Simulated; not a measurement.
# Bilayer T-MgI2: surface electronic structure, part 2 of 3

Wanted: the bands by layer, the work function or ionisation potential, and valence spectra of bilayer T-MgI2. Spin–orbit coupling is left out of the bands unless a step names it.

DFT, PBEsol, plane-wave PAW, default files, scalar-relativistic.

So far, gap on the k-mesh (eV): step 2 (relaxing the atoms) 3.61.

## (3) Bands by layer (continued)

A(k,E), total over k along the path and E. Zero: valence-band maximum.

Ten even steps from '_' (0.0 eV⁻¹) to '@' (10.7 eV⁻¹), each cell a mean:
```
::::--==++++==--==============++====----::........::--==--::
::::....::::====--::--========------::::::::::..::::----::::
____..........::====....__....::::::::::::::::::----::______
____________..::::..::::..::::::..........::::::::__________
......::::::..____..::::::::::::..::::..____________........
..____________________......__________..::::....::::..____..
______________________________________________..____________
____________________________________________________________
____________________________________________________________
____________________________________________________________
____________________________________________________________
__________________....::::::....____________________________
::::::::::::--==++**##@@@@@@%%**========----::::::::....::::
--::::::--======--++==::..::--++++====------========--------
....::----::::----::..________..::::::::::----======--::....
--------::::--::__________________::::........____..::------
====--::::::........................::::::............--====
::::----::::::........................::--::::::::::::--::::
__________________________________________..::::::....______
____________________________________________________________
____________________________________________________________
____________________________________________________________
```
Columns: k along the path (Å⁻¹) from 0 to 2.39; rows upwards: E (eV) from -5.89 to 7.14.

A(k,E), top over k along the path and E. Zero: valence-band maximum.

Ten even steps from '0' (0.01 eV⁻¹) to '9' (3.06 eV⁻¹), each cell a mean:
```
333466434555555544333211124543
322223553345554444332222234433
001112235421111222223333342000
100001122232123221111222200001
112222111222322222210000001211
110000000001110000023322231111
000000000000000000000011000000
000000000000000000000000000000
000000000000000000000000000000
000000000000000000000000000000
000000000000000000000000000000
000000000112221100000000000000
211222345689998644443322221112
332235544542223564433444444333
123432234210001133323344443311
333333320000000002221110012333
543322111111111111222211112345
333322211111111111223322222333
000000000000000000000122211000
000000000000000000000000000000
000000000000000000000000000000
000000000000000000000000000000
```
Columns: k along the path (Å⁻¹) from 0 to 2.39; rows upwards: E (eV) from -5.89 to 7.14.

A(k,E), middle over k along the path and E. Zero: valence-band maximum.

Ten even steps from '0' (0.01 eV⁻¹) to '9' (4.64 eV⁻¹), each cell a mean:
```
112344322222222222111111112221
111111331111111111111111122211
000011012200000111111111122000
000000111122112110011222210000
001111100111211111100000000100
000000000001110000011111111000
000000000000000000000000000000
000000000000000000000000000000
000000000000000000000000000000
000000000000000000000000000000
000000000000000000000000000000
000000000111221100000000000000
222222345679998644443322222122
222123433442123454333333333222
012333223200000122222233332210
323221220000000002111100012223
443222110000000001222111111244
223222111111111111122221122222
000000000000000000000122211000
000000000000000000000000000000
000000000000000000000000000000
000000000000000000000000000000
```
Columns: k along the path (Å⁻¹) from 0 to 2.39; rows upwards: E (eV) from -5.89 to 7.14.

Peaks of A(k,E) at the labelled points: for each region the eleven nearest the zero at most, each over 6 % of that point's highest, and the highest may be left out; weight and spread sum the levels within three half widths or 0.3 eV, so near peaks share levels. Peaks of the spectral function, the first 40 of 98 rows:

| point | weight on | E (eV) | A (1/eV) | weight near the peak | rms spread of levels (eV) |
| --- | --- | --- | --- | --- | --- |
| K | total | -3.36 | 4.962 | 2 | 0.085 |
| K | total | -3.2 | 5.153 | 2 | 0.085 |
| K | total | -2.8 | 8.583 | 2 | 0 |
| K | total | -2.44 | 8.835 | 3 | 0.131 |
| K | total | -2.16 | 5.136 | 4 | 0.228 |
| K | total | -1.88 | 4.613 | 2 | 0.136 |
| K | total | -1.06 | 8.237 | 2 | 0 |
| K | total | -0.52 | 8.175 | 2 | 0 |
| K | total | 4.12 | 4.037 | 1 | 0 |
| K | total | 4.8 | 4.07 | 1 | 0 |
| K | total | 6.12 | 7.952 | 2 | 0 |
| K | top | -3.36 | 1.368 | 0.603 | 0.084 |
| K | top | -3.2 | 1.661 | 0.603 | 0.084 |
| K | top | -2.78 | 2.128 | 0.478 | 0 |
| K | top | -2.44 | 3.184 | 1.052 | 0.127 |
| K | top | -2.16 | 1.614 | 1.308 | 0.218 |
| K | top | -1.88 | 1.222 | 0.568 | 0.136 |
| K | top | -1.06 | 2.84 | 0.694 | 0 |
| K | top | -0.52 | 2.284 | 0.556 | 0 |
| K | top | 4.12 | 1.339 | 0.331 | 0 |
| K | top | 4.8 | 1.557 | 0.384 | 0 |
| K | top | 6.12 | 2.758 | 0.694 | 0 |
| K | middle | -3.36 | 2.222 | 0.792 | 0.083 |
| K | middle | -3.2 | 1.829 | 0.792 | 0.083 |
| K | middle | -2.8 | 4.325 | 1.042 | 0 |
| K | middle | -2.44 | 2.463 | 0.894 | 0.137 |
| K | middle | -2.16 | 1.907 | 1.383 | 0.235 |
| K | middle | -1.88 | 2.166 | 0.863 | 0.135 |
| K | middle | -1.06 | 2.553 | 0.611 | 0 |
| K | middle | -0.52 | 3.601 | 0.887 | 0 |
| K | middle | 4.12 | 1.357 | 0.338 | 0 |
| K | middle | 4.8 | 0.954 | 0.232 | 0 |
| K | middle | 6.12 | 2.428 | 0.611 | 0 |
| Γ | total | -3.46 | 4.059 | 1 | 0 |
| Γ | total | -2.82 | 4.046 | 1 | 0 |
| Γ | total | -1.08 | 4.298 | 1 | 0 |
| Γ | total | -0.4 | 11.84 | 5 | 0.115 |
| Γ | total | -0.32 | 12.59 | 7 | 0.143 |
| Γ | total | -0.08 | 16.89 | 7 | 0.12 |
| Γ | total | 3.92 | 4.145 | 1 | 0 |

The DOS has structure finer than the step of the table below, so its rows give means over 1 eV, whole bins alone (the curve runs from -13.9 to 6.88 eV). Peaks (eV: height): total -11.2: 16.2, -3.0: 7.36, -0.5: 13.7, 6.1: 9.85; I 5p -2.9: 6.24, -1.9: 6.70, -0.5: 13.5; I 5s -11.2: 16.0; Mg 3s -11.6: 0.412, -3.4: 1.62, 4.3: 2.27, 4.8: 2.47; Mg 3p* 6.1: 9.52.

* holds the states left over by the projection beside any projected weight of its own. The DOS by E, zero at the valence-band maximum; means over each step; values in states/eV/cell:

| E (eV) | total | I 5p | I 5s | Mg 3s | Mg 3p* |
| --- | --- | --- | --- | --- | --- |
| -13 | 0 | 0 | 0 | 0 | 0 |
| -12 | 2.08 | 0.0242 | 1.83 | 0.226 | 0.00166 |
| -11 | 5.92 | 0.0374 | 5.79 | 0.0738 | 0.00985 |
| -10 | 0 | 0 | 0 | 0 | 0 |
| -9 | 0 | 0 | 0 | 0 | 0 |
| -8 | 0 | 0 | 0 | 0 | 0 |
| -7 | 0 | 0 | 0 | 0 | 0 |
| -6 | 0 | 0 | 0 | 0 | 0 |
| -5 | 0 | 0 | 0 | 0 | 0 |
| -4 | 0.706 | 0.530 | 0.0109 | 0.160 | 0.00426 |
| -3 | 5.70 | 4.75 | 0.154 | 0.709 | 0.0814 |
| -2 | 4.70 | 4.48 | 0.0206 | 0.0613 | 0.135 |
| -1 | 8.83 | 8.58 | 0.0202 | 0.0374 | 0.186 |
| 0 | 4.07 | 4.02 | 0.00387 | 0.00352 | 0.0487 |
| 1 | 0 | 0 | 0 | 0 | 0 |
| 2 | 0 | 0 | 0 | 0 | 0 |
| 3 | 0.0367 | 0.00756 | 4.6e-4 | 0.0212 | 0.00751 |
| 4 | 2.38 | 0.535 | 0.0412 | 1.21 | 0.591 |
| 5 | 2.78 | 0.399 | 0.0753 | 0.814 | 1.49 |
| 6 | 6.44 | 0.172 | 0.0176 | 0.197 | 6.05 |

This run's widths, added to any smearing of the DOS itself: Gaussian 0.6 eV, Lorentzian 0.1 eV plus 0.08 an eV of depth. The intensity by binding energy, zero at the valence-band maximum; values in % of the maximum within 13 eV:

| binding energy (eV) | 21.2 eV | 100 eV | 1486.7 eV | 5950 eV | 8047.8 eV |
| --- | --- | --- | --- | --- | --- |
| -1.0 | 1.87 | 2.07 | 2.00 | 2.05 | 2.08 |
| -0.5 | 6.83 | 6.93 | 6.99 | 7.05 | 7.08 |
| 0.0 | 43.7 | 42.8 | 44.0 | 44.1 | 44.1 |
| 0.5 | 95.7 | 94.7 | 95.9 | 96.0 | 96.0 |
| 1.0 | 88.6 | 90.4 | 88.2 | 88.1 | 88.1 |
| 1.5 | 65.0 | 66.6 | 65.1 | 65.1 | 65.1 |
| 2.0 | 50.2 | 51.9 | 50.7 | 50.8 | 50.9 |
| 2.5 | 41.9 | 45.2 | 43.3 | 43.6 | 43.8 |
| 3.0 | 45.1 | 53.0 | 48.2 | 48.5 | 48.9 |
| 3.5 | 29.6 | 37.2 | 32.4 | 32.4 | 32.7 |
| 4.0 | 9.40 | 12.1 | 10.5 | 10.5 | 10.7 |
| 4.5 | 2.89 | 4.00 | 3.45 | 3.60 | 3.70 |
| 5.0 | 1.47 | 2.35 | 1.98 | 2.17 | 2.28 |
| 5.5 | 0.938 | 1.83 | 1.49 | 1.72 | 1.84 |
| 6.0 | 0.664 | 1.66 | 1.30 | 1.57 | 1.72 |
| 6.5 | 0.499 | 1.66 | 1.26 | 1.59 | 1.77 |
| 7.0 | 0.391 | 1.80 | 1.32 | 1.74 | 1.96 |
| 7.5 | 0.315 | 2.10 | 1.50 | 2.03 | 2.31 |
| 8.0 | 0.261 | 2.60 | 1.82 | 2.52 | 2.89 |
| 8.5 | 0.219 | 3.44 | 2.37 | 3.34 | 3.85 |
| 9.0 | 0.187 | 4.93 | 3.36 | 4.79 | 5.54 |
| 9.5 | 0.162 | 7.84 | 5.31 | 7.63 | 8.85 |
| 10.0 | 0.141 | 14.6 | 9.81 | 14.2 | 16.5 |
| 10.5 | - | 32.7 | 21.9 | 31.8 | 37.0 |
| 11.0 | - | 66.6 | 44.7 | 64.9 | 75.5 |
| 11.5 | - | 73.6 | 49.6 | 71.9 | 83.6 |
| 12.0 | - | 44.1 | 29.8 | 43.1 | 50.1 |
| 12.5 | - | 20.6 | 13.9 | 20.1 | 23.3 |
| 13.0 | - | 10.2 | 6.88 | 9.93 | 11.5 |
| 13.5 | - | 5.90 | 4.00 | 5.75 | 6.68 |

Maxima picked by a test of local sharpness, so broad peaks and shoulders can be missing; peaks within 0.45 eV of a curve's cut are left out. Valence peaks, by row:

| photon energy (eV) | binding energy (eV) | height (% of the maximum within 13 eV) | main shell | its share (%) |
| --- | --- | --- | --- | --- |
| 21.2 | 2.895 | 45.51 | I 5p | 99.24 |
| 21.2 | 0.6452 | 100 | I 5p | 99.94 |
| 100 | 11.3 | 77.48 | I 5s | 97.68 |
| 100 | 2.995 | 53.12 | I 5p | 81.26 |
| 100 | 0.6952 | 100 | I 5p | 97.94 |
| 1487 | 11.3 | 52.13 | I 5s | 98.62 |
| 1487 | 2.945 | 48.5 | I 5p | 93.13 |
| 1487 | 0.6452 | 100 | I 5p | 99.5 |
| 5950 | 11.3 | 75.62 | I 5s | 99.24 |
| 5950 | 2.945 | 48.79 | I 5p | 92.61 |
| 5950 | 0.6452 | 100 | I 5p | 99.39 |
| 8048 | 11.3 | 87.93 | I 5s | 99.36 |
| 8048 | 2.945 | 49.17 | I 5p | 91.84 |
| 8048 | 0.6452 | 100 | I 5p | 99.31 |

The planar mean, electrostatic potential oscillates, so the rows of the table below give means over windows of 1 Å about each position, cut where the curve ends. Its maxima inside the range that stand out by 2 % of the span (Å: eV): 8.7: -0.851, 10.1: -0.918, 12.7: 5.49, 15.2: -0.918, 16.6: -0.851. Its minima: 8.3: -1.54, 9.4: -4.59, 10.6: -1.59, 14.8: -1.59, 15.9: -4.59, 17.0: -1.54.

From the valence-band maximum. Planar mean, electrostatic potential against z; means over each step:

z (Å), planar mean, electrostatic potential (eV) and a bar from the least value:
```
        0       6.41 ##############################
        1       6.41 ##############################
        2       6.41 ##############################
        3       6.41 ##############################
        4       6.40 ##############################
        5       6.39 ##############################
        6       6.01 #############################
        7       1.95 ################
        8      -0.73 ########
        9      -2.43 ##
       10      -2.04 ####
       11      -0.58 ########
       12       2.70 ##################
       13       4.33 ########################
       14      -0.06 ##########
       15      -1.34 ######
       16      -3.20 
       17      -1.05 #######
       18       0.55 ############
       19       5.36 ###########################
       20       6.35 ##############################
       21       6.40 ##############################
       22       6.41 ##############################
       23       6.41 ##############################
       24       6.41 ##############################
       25       6.41 ##############################
```

Shapes are the site's partial DOS without matrix elements, which overweights lines from ligand s bands. Table of intensity, Mg L2,3 by emission energy less the core level's binding energy, zero at the valence-band maximum; read off at these points:

| emission energy less the core level's binding energy (eV) | intensity, Mg L2,3 (% of the unpolarised maximum) |
| --- | --- |
| -13.50 | 1.83 |
| -13.00 | 3.49 |
| -12.50 | 8.09 |
| -12.00 | 16.8 |
| -11.72 | 19.5 |
| -11.50 | 18.5 |
| -11.00 | 10.3 |
| -10.50 | 4.41 |
| -10.00 | 2.21 |
| -9.50 | 1.35 |
| -9.00 | 0.954 |
| -8.50 | 0.748 |
| -8.00 | 0.643 |
| -7.50 | 0.603 |
| -7.00 | 0.617 |
| -6.50 | 0.691 |
| -6.00 | 0.855 |
| -5.50 | 1.19 |
| -5.00 | 1.95 |
| -4.50 | 4.35 |
| -4.00 | 20.7 |
| -3.50 | 85.9 |
| -3.32 | 99.5 |
| -3.00 | 77.4 |
| -2.50 | 21.3 |
| -2.00 | 11.5 |
| -1.50 | 7.48 |
| -1.00 | 6.29 |
| -0.50 | 3.48 |
| 0.00 | 0.991 |
| 0.50 | 0.446 |
| 1.00 | 0.332 |

Recipe: projected DOS times atomic cross section and asymmetry factor (linear light, 54.7° from the polarisation), occupied states only, Fermi edge at 77 K, a Lorentzian width of 0.1 eV growing by 0.08 eV per eV of binding energy, and a resolution of 0.6 eV. Each atom is damped by exp[−depth/(λ cos θ)], θ = 45° from the normal, λ from the universal curve. Curves are cut 10 eV under the photon energy, above any shell that the free atom's threshold puts out of reach, or at the lower edge of the window: 10.2 eV at 21.2 eV, 13.9 eV at 100 eV, 13.9 eV at 1486.7 eV, 13.9 eV at 5950 eV and 13.9 eV at 8047.8 eV. A star in tables and legends marks shells that hold the states left over by the projection (1.5 % of the filled ones), a stand-in for orbitals that the files don't project on. Matrix elements of the solid and inelastic losses aren't modelled, nor non-dipole terms, which matter above 3 keV.

Share of each shell in the spectrum's area (%), by photon energy:

| shell | 21.2 eV | 100 eV | 1486.7 eV | 5950 eV | 8047.8 eV |
| --- | --- | --- | --- | --- | --- |
| I 5s | 0.0 | 38.0 | 30.2 | 38.9 | 42.6 |
| I 5p | 99.7 | 57.7 | 68.8 | 60.6 | 57.0 |
| Mg 3s | 0.3 | 3.6 | 0.9 | 0.4 | 0.4 |

Cross sections used, in Mb an electron:

| shell | 21.2 eV | 100 eV | 1486.7 eV | 5950 eV | 8047.8 eV |
| --- | --- | --- | --- | --- | --- |
| I 5s | - | 0.046 | 9.6e-4 | 7.1e-5 | 3.8e-5 |
| I 5p | 1.9 | 0.024 | 7.5e-4 | 3.8e-5 | 1.8e-5 |
| Mg 3s | 0.12 | 0.029 | 1.8e-4 | 4.8e-6 | 2.0e-6 |

Regions along c: top from 15.1 to 21.5 Å, middle from 10.2 to 15.1 Å.

States with weight above 0.08 nearest the zero at K of the zone, within the window kept, -3.7 to 7.2 eV (levels that the program groups as degenerate share a row):

| E (eV) | weight, total | weight, top | weight, middle |
| --- | --- | --- | --- |
| -3.35 | 1.00 | 0.26 | 0.47 |
| -3.19 | 1.00 | 0.34 | 0.32 |
| -2.79 | 2.00 | 0.48 | 1.04 |
| -2.43 | 2.00 | 0.74 | 0.52 |
| -2.15 | 1.00 | 0.31 | 0.38 |
| -1.88 | 1.00 | 0.26 | 0.49 |
| -1.06 | 2.00 | 0.69 | 0.61 |
| -0.52 | 2.00 | 0.56 | 0.89 |
| 4.13 | 1.00 | 0.33 | 0.34 |
| 4.81 | 1.00 | 0.38 | 0.23 |

States with weight above 0.08 nearest the zero at Γ of the zone, within the window kept, -3.7 to 7.2 eV (levels that the program groups as degenerate share a row):

| E (eV) | weight, total | weight, top | weight, middle |
| --- | --- | --- | --- |
| -3.46 | 1.00 | 0.29 | 0.41 |
| -2.82 | 1.00 | 0.40 | 0.21 |
| -1.08 | 1.00 | 0.35 | 0.31 |
| -0.42 | 2.00 | 0.36 | 1.27 |
| -0.30 | 2.00 | 0.63 | 0.74 |
| -0.11 | 1.00 | 0.29 | 0.42 |
| -0.08 | 2.00 | 0.76 | 0.48 |
| 0.00 | 2.00 | 0.50 | 0.99 |
| 3.93 | 1.00 | 0.31 | 0.37 |
| 4.48 | 1.00 | 0.41 | 0.17 |

States with weight above 0.08 nearest the zero at M of the zone, within the window kept, -3.7 to 7.2 eV (levels that the program groups as degenerate share a row):

| E (eV) | weight, total | weight, top | weight, middle |
| --- | --- | --- | --- |
| -3.17 | 1.00 | 0.36 | 0.29 |
| -2.86 | 1.00 | 0.31 | 0.38 |
| -1.75 | 1.00 | 0.29 | 0.41 |
| -1.38 | 1.00 | 0.22 | 0.55 |
| -1.21 | 1.00 | 0.39 | 0.23 |
| -1.20 | 1.00 | 0.33 | 0.33 |
| -0.76 | 1.00 | 0.26 | 0.48 |
| -0.66 | 1.00 | 0.34 | 0.33 |
| -0.60 | 1.00 | 0.34 | 0.32 |
| -0.39 | 1.00 | 0.24 | 0.52 |

The largest force component on a free atom is 0.083 eV/Å. The relaxation held a dispersion term that this run leaves out, so the two needn't agree; the term doesn't enter the levels.

Run time: 15 s on 4 threads of Arm Neoverse V1, shared host (SCF, states at listed k-points and DOS, PBEsol, MgI2, 6 atoms, k-mesh 6×6×1, cutoff 420 eV).

(Part 2 of 3 ends here.)

[Logs are printed without paths, hosts, clocks, repeated set-up lines and the standing remarks that a program may print on its own settings, such as how far it seeks lower states.]

[Hosts, paths, dates, database ids (printed as entryN), source tags and the programs' standing remarks are cut or masked in the printed files.]

[Maps of the electrostatic potential energy from the program leave out the sawtooth potential of an applied field or a dipole correction, so their vacuum need not be flat; work functions include it.]
